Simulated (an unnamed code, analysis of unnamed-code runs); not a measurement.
# V_S in MgS (Fm-3m), charge +1, part 2 of 2

One charge state (+1) of a vacancy in MgS (Fm-3m), run in a cell of 54 host atoms with 1 S taken out.

unnamed code; plane-wave PAW DFT, PBEsol; relaxation and single points of a defect supercell at fixed charge in a uniform background.

So far: The starting structure; Relaxing the atoms, PBEsol.

## Step 3: Levels and charges at this geometry

Level of this step: plane-wave PAW DFT, PBEsol; single point of a charged defect supercell on the structure relaxed with PBEsol (unnamed code).

The relaxed structure is kept and the sampling changed to a 2×2×2 shifted mesh. This run also reports how far each state near the gap is spread, and the spin density at the nuclei.

The sampling is now a 2×2×2 shifted mesh.

qp1_M1.point/input.yaml

```yaml
crystal:
  checkpoint: "../qp1_M1.relax_smeared.run"
  host: checkpoint
total_charge: 1
basis:
  ecutwfc: 700
  xc_grid: 2
hamiltonian:
  xc: pbesol
kpoints:
  mp_grid: { grid: [2, 2, 2], shift: [0.5, 0.5, 0.5] }
magnetization:
  spin_polarized: true
  initial_magnetization: 1
  spin_locking: { lock_magnetization: hard }
scf:
  occupations: { method: fermi_dirac, width: 0.01 }
  max_iter: 60
output:
  forces: true
  eigenvalues: true
  charged_corrections:
    epsilon: 5.53
    static_epsilon: 14.81
    defect_position: [0.5, 0.5, 0.5]
  eigenstates: { localisation: true }
  populations: true
  efg: {}
  band_densities: [{ bands: [v1, v1] }, { bands: [c1, c1] }]
  write_density: true
  write_potential: true
  volumetric_format: npy
checkpoint:
  read: "../qp1_M1.relax_smeared.run"
  write: "../qp1_M1.point.run"
  compress: false
  write_wavefunctions: false
  write_every: 100000
```

Launch:

```console
dft run input.yaml --threads 4 --pin off --max-ram 7536MiB --backend cpu --events-out ev --progress --plain --runs-dir out
```

Numbers of over 12 decimals in the logs are rounded to 6 here.

What it wrote:

```text
[...]
crystal.checkpoint: the structure is that of <dir>, a `relax` run, at its step 4: its result, under pbesol at a charge of 1 e; 53 atoms read, 0 with a starting moment; crystal.structure_sha256 for this input is
[...]
Crystal: 53 atoms, lattice volume = 939.229 Å³
Basis set: ecut = 700 eV, 39597 PW (Γ), exchange–correlation on 192×192×192 points (8 copies of the dense FFT grid, shifted against one another)
Bands: 266, of which v1, the nominal top of the filled ones, is band 213 counted from 1 (212 counted from 0)
Symmetry: 1 space group operations
[...]
k-points: 4 of 8 (time reversal used)
[...]
Starting moments: Σ|m| = 1 μB on 53 of 53 sites; this step starts from the density that it was given
[...]
SCF iter   7: F=-74716.814309 eV  HF=-74716.814309 eV  |F-HF|=5.70e-9  |Δ(HF+E_count)|=   1.50e-8  Δρ=4.51e-7 (↑4.36e-7 ↓4.51e-7)  dr2=1.23e-8  dr2_m=5.10e-11  M=1.000 μB ∫|m|=1.021 μB  ethr=2.35e-11  ⟨swp⟩=17.0  Hψ=16362  notcnv=0
SCF 1 converged in 7 iterations: F = -74716.814309 eV  dr2 = 1.23e-8
[...]
SCF converged after 7 iterations
Stability checked in part: among states of this total moment the steps that led to this state did not find it unstable. No probe was made; neither looks for a lower state of another moment (fixed_total_moment; see scf.lower_state_search)
Magnetization: 1.0000 μB (213.0000 up, 212.0000 down)
Absolute magnetization: 1.0202 μB (∫|ρ↑−ρ↓|, with the PAW one-centre terms)
[...]
Per-site moments (μB) at R_I (Å): [(-3.938432636995283e-5, 1.058519), (0.000110078, 1.067127), (0.00167818, 1.066935), [... 50 left out ...]
Free energy (F): -74716.814309 eV
[...]
Internal energy: -74716.814309 eV  (E = F + TS)
E sigma→0 (E₀):  -74716.814309 eV
Fermi energy:    8.184444 (↑ 8.650965, ↓ 7.311947) eV
[...]
--- Forces (eV/Å), atoms counted from 1 ---
  atom   1  Mg     0.00103335     0.00056344     0.00113447
  atom   2  S     -0.00357409    -0.00510351    -0.00141856
  [... 25 atoms left out ...]
  atom  28  Mg    -0.00236036    -0.00298598     0.05431152
  atom  29  S      0.01310518     0.01936248     0.00512212
  [... 2 atoms left out ...]
  atom  32  Mg    -0.00426340     0.05504064    -0.00171269
  [... 1 atom left out ...]
  atom  34  Mg    -0.05424889     0.00047616     0.00072160
  [... 4 atoms left out ...]
  atom  39  S     -0.01730060     0.01112022     0.00306468
  [... 3 atoms left out ...]
  atom  43  S     -0.01474471    -0.00028410     0.01958676
  atom  44  Mg     0.05532734    -0.00120561    -0.00350634
  atom  45  S      0.00247652     0.01416156     0.01790327
  atom  46  Mg     0.00116748    -0.05596755    -0.00231741
  [... 3 atoms left out ...]
  atom  50  Mg     0.00159979     0.00198997    -0.05611602
  [... 3 atoms left out ...]
  max |Σ_I F_I| component: 3.36e-7 eV/Å
--- PAW observables at the nuclei: V_zz in 10²¹ V/m², potentials from the cell's mean, atoms counted from 1 ---
  [... 54 lines on atoms farther from the defect left out ...]
  atom  28  Mg V_zz =    +0.833835   η = 0.0169   by run symmetry: allowed
            electrostatic potential = -1100.635151 V   contact ρ = 7762.448626 e/Å³   contact ρ_s (e/Å³): all electrons +0.226879, valence +0.225997
  atom  29  S  V_zz =    +1.471700   η = 0.4406   by run symmetry: allowed
[...]
atom  32  Mg V_zz =    +0.836637   η = 0.0201   by run symmetry: allowed
[...]
atom  34  Mg V_zz =    +0.838391   η = 0.0426   by run symmetry: allowed
[...]
atom  39  S  V_zz =    +1.383786   η = 0.5332   by run symmetry: allowed
[...]
atom  43  S  V_zz =    +1.381975   η = 0.5287   by run symmetry: allowed
[...]
atom  44  Mg V_zz =    +0.835683   η = 0.0329   by run symmetry: allowed
[...]
atom  45  S  V_zz =    +1.465041   η = 0.4406   by run symmetry: allowed
[...]
atom  46  Mg V_zz =    +0.836734   η = 0.0161   by run symmetry: allowed
[...]
atom  50  Mg V_zz =    +0.838050   η = 0.0168   by run symmetry: allowed
[...]
--- Charged-cell corrections in eV (Makov–Payne, q = +1.000 e, ε = 5.530 of the electrons, 14.810 with the ions) ---
[...]
E_corr1          = +0.383983  (monopole, q²α_M/2εL)
  F Makov-Payne    = n/a  (the rows are of the electrons' constant alone; dft place-levels tells what screens the charge)
[...]
--- Band table (eV; the first three rows and the last of 8) ---
[...]
[... further k-points left out ...]
--- Löwdin populations: 53 sites ---
  site symbol       q [e]    m [muB]
     0     Mg      8.5504     0.0009
     1      S      7.2754     0.0001
  [... 25 atoms left out ...]
    27     Mg      8.6157     0.0660
    28      S      7.2695     0.0117
  [... 2 atoms left out ...]
    31     Mg      8.6154     0.0657
  [... 1 atom left out ...]
    33     Mg      8.6154     0.0657
  [... 4 atoms left out ...]
    38      S      7.2696     0.0125
  [... 3 atoms left out ...]
    42      S      7.2696     0.0125
    43     Mg      8.6155     0.0658
    44      S      7.2696     0.0117
    45     Mg      8.6154     0.0658
  [... 3 atoms left out ...]
    49     Mg      8.6153     0.0656
  [... 3 atoms left out ...]
  spilling = 0.010341 (of n_electrons = 425.000000)
--- Band densities, each state counted as filled ---
  window                                       electrons  max residual (eV)  cut levels
  bands: [v1, v1]                    1.000000 + 1.000000             1.5e-4           0
  bands: [c1, c1]                    1.000000 + 1.000000             2.1e-4           0
```

Elapsed: 11 min, on 4 threads of AMD EPYC 7R43, shared host; peak memory 6.5 GiB; 43 min of CPU time.

The column dr2 measures how far the density is from self-consistency, as an energy; F and HF (Harris–Foulkes) agree once it is small.

Under PBEsol at a 2×2×2 shifted mesh the largest force component on this structure is 0.06 eV/Å.

From eigenstates.tsv, first k-point; energies on the run's zero. The participation number counts the atoms that a state is spread over, of 53; bands count from 0.

| spin | band | energy (eV) | occupation | participation | largest share on | share |
| --- | --- | --- | --- | --- | --- | --- |
| down | 206 | 5.774 | 1.00 | 23.0 | S20 | 0.09 |
| down | 207 | 5.804 | 1.00 | 28.9 | S16 | 0.05 |
| down | 208 | 5.905 | 1.00 | 30.1 | S2 | 0.05 |
| down | 209 | 5.905 | 1.00 | 30.1 | S2 | 0.05 |
| down | 210 | 6.166 | 1.00 | 29.7 | S35 | 0.05 |
| down | 211 | 6.166 | 1.00 | 29.7 | S4 | 0.05 |
| down | 212 | 8.451 | 0.00 | 15.9 | Mg28 | 0.10 |
| down | 213 | 9.909 | 0.00 | 37.2 | Mg1 | 0.07 |
| down | 214 | 9.925 | 0.00 | 36.5 | Mg42 | 0.06 |
| down | 215 | 9.925 | 0.00 | 36.5 | Mg38 | 0.06 |
| down | 216 | 10.147 | 0.00 | 36.8 | Mg27 | 0.06 |
| up | 207 | 5.798 | 1.00 | 29.0 | S16 | 0.05 |
| up | 208 | 5.898 | 1.00 | 30.3 | S2 | 0.05 |
| up | 209 | 5.898 | 1.00 | 30.3 | S2 | 0.05 |
| up | 210 | 6.161 | 1.00 | 29.5 | S35 | 0.05 |
| up | 211 | 6.161 | 1.00 | 29.5 | S4 | 0.05 |
| up | 212 | 7.586 | 1.00 | 14.3 | Mg28 | 0.10 |
| up | 213 | 9.816 | 0.00 | 34.3 | Mg1 | 0.05 |
| up | 214 | 9.909 | 0.00 | 37.5 | Mg42 | 0.06 |
| up | 215 | 9.909 | 0.00 | 37.5 | Mg38 | 0.06 |
| up | 216 | 10.079 | 0.00 | 34.6 | Mg27 | 0.06 |
| up | 217 | 10.210 | 0.00 | 37.8 | Mg15 | 0.06 |

Under PBEsol at the first k-point of a 2×2×2 shifted mesh, the highest filled state is spin up, spread over 14 of 53 atoms, and the lowest empty one, 0.87 eV above it, is spin down, spread over 16 of 53 atoms.

Valence electrons by atom (Löwdin), nearest atoms first, with the excess over far atoms of the same element, which can also hold differences between inequivalent host sites (the log counts sites from 0):

| atom | distance from the centre (Å) | electrons | excess |
| --- | --- | --- | --- |
| Mg46 | 2.70 | 8.615 | 0.057 |
| Mg44 | 2.70 | 8.616 | 0.057 |
| Mg50 | 2.70 | 8.615 | 0.057 |
| Mg28 | 2.70 | 8.616 | 0.057 |
| Mg34 | 2.71 | 8.615 | 0.057 |
| Mg32 | 2.71 | 8.615 | 0.057 |
| S45 | 3.62 | 7.270 | -0.011 |
| S39 | 3.62 | 7.270 | -0.011 |

The atoms' spheres hold 0.24 of the 1 μB, none over 0.02 μB.

Isotropic hyperfine couplings from the contact spin densities (Fermi contact term with core polarisation, no dipolar part), the largest:

| atom | isotope | distance from the centre (Å) | contact spin density (e/Å³) | A (MHz) |
| --- | --- | --- | --- | --- |
| Mg28 | 25Mg | 2.70 | 0.227 | -9.2 |
| Mg44 | 25Mg | 2.70 | 0.226 | -9.2 |
| Mg46 | 25Mg | 2.70 | 0.225 | -9.1 |
| Mg34 | 25Mg | 2.71 | 0.225 | -9.1 |
| Mg32 | 25Mg | 2.71 | 0.225 | -9.1 |
| Mg50 | 25Mg | 2.70 | 0.224 | -9.1 |
| S22 | 33S | 3.62 | 0.134 | 6.8 |
| S29 | 33S | 3.62 | 0.134 | 6.8 |
| S45 | 33S | 3.62 | 0.134 | 6.8 |
| S10 | 33S | 3.63 | 0.134 | 6.8 |

Spin density in the ac plane at fractional y = 0.500, through the centre, with atoms of S within 0.45 Å of it.

Values in units of 1e-2 e/Å³, 13 rows by 16 columns, each cell a mean:
```
0.3 0.4 0.1 0.0 0.0 0.0 0.1 0.3 0.3 0.1 0.0 0.0 0.0 0.0 0.0 0.1
0.1 0.5 0.3 0.1 0.1 0.0 0.1 0.3 0.5 0.1 0.0 0.0 0.0 0.0 0.0 0.0
0.0 0.0 0.2 0.4 0.1 0.0 0.0 0.2 0.2 0.1 0.0 0.0 0.0 0.0 0.0 0.0
0.0 0.0 0.1 0.1 0.1 0.3 0.5 0.3 0.1 0.1 0.0 0.0 0.0 0.0 0.0 0.0
0.0 0.0 0.1 0.0 0.4 1.2 1.9 1.9 1.3 0.4 0.0 0.0 0.0 0.0 0.0 0.0
0.2 0.2 0.2 0.1 0.3 1.6 2.8 3.3 3.0 1.9 0.6 0.1 0.2 0.1 0.2 0.2
0.3 0.5 0.3 0.3 0.1 1.0 2.4 3.4 3.6 2.9 1.6 0.3 0.2 0.2 0.6 0.3
0.1 0.2 0.1 0.1 0.1 0.2 1.2 2.4 3.0 2.9 1.9 0.7 0.1 0.2 0.1 0.1
0.0 0.0 0.0 0.0 0.0 0.0 0.1 0.7 1.3 1.6 1.2 0.5 0.0 0.0 0.0 0.0
0.0 0.0 0.0 0.0 0.0 0.0 0.1 0.2 0.1 0.3 0.2 0.0 0.1 0.2 0.0 0.0
0.0 0.0 0.0 0.0 0.0 0.0 0.0 0.2 0.2 0.1 0.0 0.1 0.3 0.2 0.1 0.0
0.1 0.0 0.0 0.0 0.0 0.0 0.1 0.4 0.5 0.1 0.0 0.0 0.1 0.2 0.7 0.2
0.2 0.1 0.0 0.0 0.0 0.0 0.1 0.2 0.3 0.1 0.0 0.0 0.0 0.0 0.2 0.3
```
Columns run along a (11.0 Å), rows up along c (11.0 Å). Atoms in or near the plane, at fractional coordinates: S at (0.17, 0.17), S at (0.17, 0.50), S at (0.17, 0.83), S at (0.50, 0.17), S at (0.50, 0.83), S at (0.83, 0.17), S at (0.83, 0.50), S at (0.83, 0.83).

Valence density in the ac plane at fractional y = 0.500, through the centre, with atoms of S within 0.45 Å of it. It is the smooth field of the valence electrons, not physical close to the nuclei.

Ten even steps from '0' (0.0 e/Å³) to '9' (1.1 e/Å³), each cell a mean:
```
0011100000001111000000111100000
0135532000013554210001246531000
0259996310014899731001379985200
0149738731013883783100269449520
0026967951001586696200137869831
0002589852000147886210013688731
0000123431000012343100000123321
0000000110000000011000000000100
0111110000000000000000111100000
0135542000000000000001245531000
0259997310000000000001379985200
0148737731000000000000279459510
0025867951000000000000137869731
0001478852000000000000013688631
0000123321000000000000000123321
0000000110000000000000000000100
0111100000001211000000111100000
0245542000013565310001356531000
0259986310014898841001379885200
0159638730013883684100279459520
0026968951001487796200137869731
0002478842000136885210012588631
0000123321000001232100000123311
0000000100000000000000000000000
```
Columns run along a (11.0 Å), rows up along c (11.0 Å). Atoms in or near the plane, at fractional coordinates: S at (0.17, 0.17), S at (0.17, 0.50), S at (0.17, 0.83), S at (0.50, 0.17), S at (0.50, 0.83), S at (0.83, 0.17), S at (0.83, 0.50), S at (0.83, 0.83).

Electrostatic potential energy in the ac plane at fractional y = 0.500, through the centre, with atoms of S within 0.45 Å of it. With pseudopotentials it is smooth inside the atoms' cores, unlike the true potential.

Ten even steps from '_' (-30 eV) to '@' (11 eV), each cell a mean:
```
@@@@@@@@@@@@@@@@@@@@@@@@@@@@@@@@@@@@@@@@@@@@@@@@@@@@@@@@@@@@@@
@@@@%%####%%@@@@@@@@@@@@%%######@@@@@@@@@@@@@@##**##%%@@@@@@@@
@@@@##::__..++%%@@@@@@@@%%--__..==%%@@@@@@@@%%++..__::**@@@@@@
@@@@##::__..__==%%@@@@@@%%--__..__--%%@@@@@@@@++__......**@@@@
@@@@@@**....__..##@@@@@@@@##::______**@@@@@@@@%%==__..__--%%@@
@@@@@@@@##--::--##@@@@@@@@@@##==::::**@@@@@@@@@@%%**--::++%%@@
@@@@@@@@@@@@%%%%%%@@@@@@@@@@@@@@%%%%%%@@@@@@@@@@@@@@%%%%%%@@@@
@@@@@@@@@@@@@@@@@@@@@@@@@@@@@@@@@@@@@@@@@@@@@@@@@@@@@@@@@@@@@@
@@@@@@@@@@@@@@@@@@@@@@@@@@@@@@@@@@@@@@@@@@@@@@@@@@@@@@@@@@@@@@
@@@@%%##**%%@@@@@@@@@@@@@@@@@@@@@@@@@@@@@@@@@@##**##%%@@@@@@@@
@@@@##::__..==%%@@@@@@@@@@@@@@@@@@@@@@@@@@@@%%==____::##@@@@@@
@@@@##::__..__==%%@@@@@@@@@@@@@@@@@@@@@@@@@@@@++__......##@@@@
@@@@@@**..____..##@@@@@@@@@@@@@@@@@@@@@@@@@@@@%%--______==%%@@
@@@@@@@@##==::--##@@@@@@@@@@@@@@@@@@@@@@@@@@@@@@%%**--::++%%@@
@@@@@@@@@@@@%%%%@@@@@@@@@@@@@@@@@@@@@@@@@@@@@@@@@@@@%%%%%%@@@@
@@@@@@@@@@@@@@@@@@@@@@@@@@@@@@@@@@@@@@@@@@@@@@@@@@@@@@@@@@@@@@
@@@@@@@@@@@@@@@@@@@@@@@@@@@@@@@@@@@@@@@@@@@@@@@@@@@@@@@@@@@@@@
@@@@%%****%%@@@@@@@@@@@@%%****##%%@@@@@@@@@@%%##****%%@@@@@@@@
@@@@**..__..++%%@@@@@@@@%%--____--##@@@@@@@@%%==____::**@@@@@@
@@@@##..__..__==%%@@@@@@%%--__..__::##@@@@@@@@++__......**@@@@
@@@@@@**..____..##@@@@@@@@##--______++@@@@@@@@%%==______==%%@@
@@@@@@@@##==::==##@@@@@@@@@@%%++----##@@@@@@@@@@%%**----**%%@@
@@@@@@@@@@@@%%%%@@@@@@@@@@@@@@@@%%%%@@@@@@@@@@@@@@@@@@%%%%@@@@
@@@@@@@@@@@@@@@@@@@@@@@@@@@@@@@@@@@@@@@@@@@@@@@@@@@@@@@@@@@@@@
```
Columns run along a (11.0 Å; values clipped at the 3rd and 97th percentile), rows up along c (11.0 Å). Atoms in or near the plane, at fractional coordinates: S at (0.17, 0.17), S at (0.17, 0.50), S at (0.17, 0.83), S at (0.50, 0.17), S at (0.50, 0.83), S at (0.83, 0.17), S at (0.83, 0.50), S at (0.83, 0.83).

From the caveats of place-levels on the PBEsol run of this state at a 2×2×2 shifted mesh, each cut to its opening words:

- charge +1 (1 μB): its alignment with the host at atomic sites is doubtful: the cell is too small to show whether the defect's potential has decayed: take a larger one

## Step 4: Outcome

| Item | Value |
| --- | --- |
| charge | +1 |
| total moment | 1.00 μB, locked in the input |
| energy gained in the first finished relaxation of this state as set up | 0.69 eV, from the randomly displaced start |
| largest displacement from the ideal sites | 0.11 Å |
| atoms nearest to the centre | Mg 2.70, Mg 2.70, Mg 2.70, Mg 2.70, Mg 2.71, Mg 2.71 Å |
| highest filled state at the first k-point | spin up, spread over 14 of 53 atoms |
| lowest empty state at the first k-point | 0.87 eV above it, spin down, spread over 16 of 53 atoms |
| largest contact hyperfine coupling | -9.2 MHz (25Mg, Mg28) |

At charge +1 the cell relaxes by 0.69 eV from its start (a figure that depends in part on that start) in its first finished relaxation; after the last one (PBEsol) atoms stand up to 0.11 Å from the ideal sites; at the first k-point the highest filled state is spread over 14 of 53 atoms and the lowest empty one lies 0.87 eV above it. place-levels (PBEsol) holds charge +1 at 1 μB. The energy fell by 0.688 eV from the randomly displaced start; against the sites as typed, Mg50 ends farthest off, by 0.11 Å, once the mean shift is taken out. Against a neutral run at the same places, place-levels reads the difference in charge as narrow (1.01 Å where it is widest against the cell, wide from 1.55 Å); the carrier so read can be that of either run. Keep in mind: PBEsol makes the gap too small and tends to spread out bound carriers.

[Logs are printed without paths, hosts, clocks, repeated set-up lines and the standing remarks that a program may print on its own settings, such as how far it seeks lower states.]

[Hosts, paths, dates, database ids (printed as entryN), source tags and the programs' standing remarks are cut or masked in the printed files.]

[A defect's name tells the site on which it was built; relaxed atoms can leave that site.]

[For some hosts the program warned that the k-mesh of the response run may be too coarse for force constants and the static dielectric constant; such warnings are not shown here.]
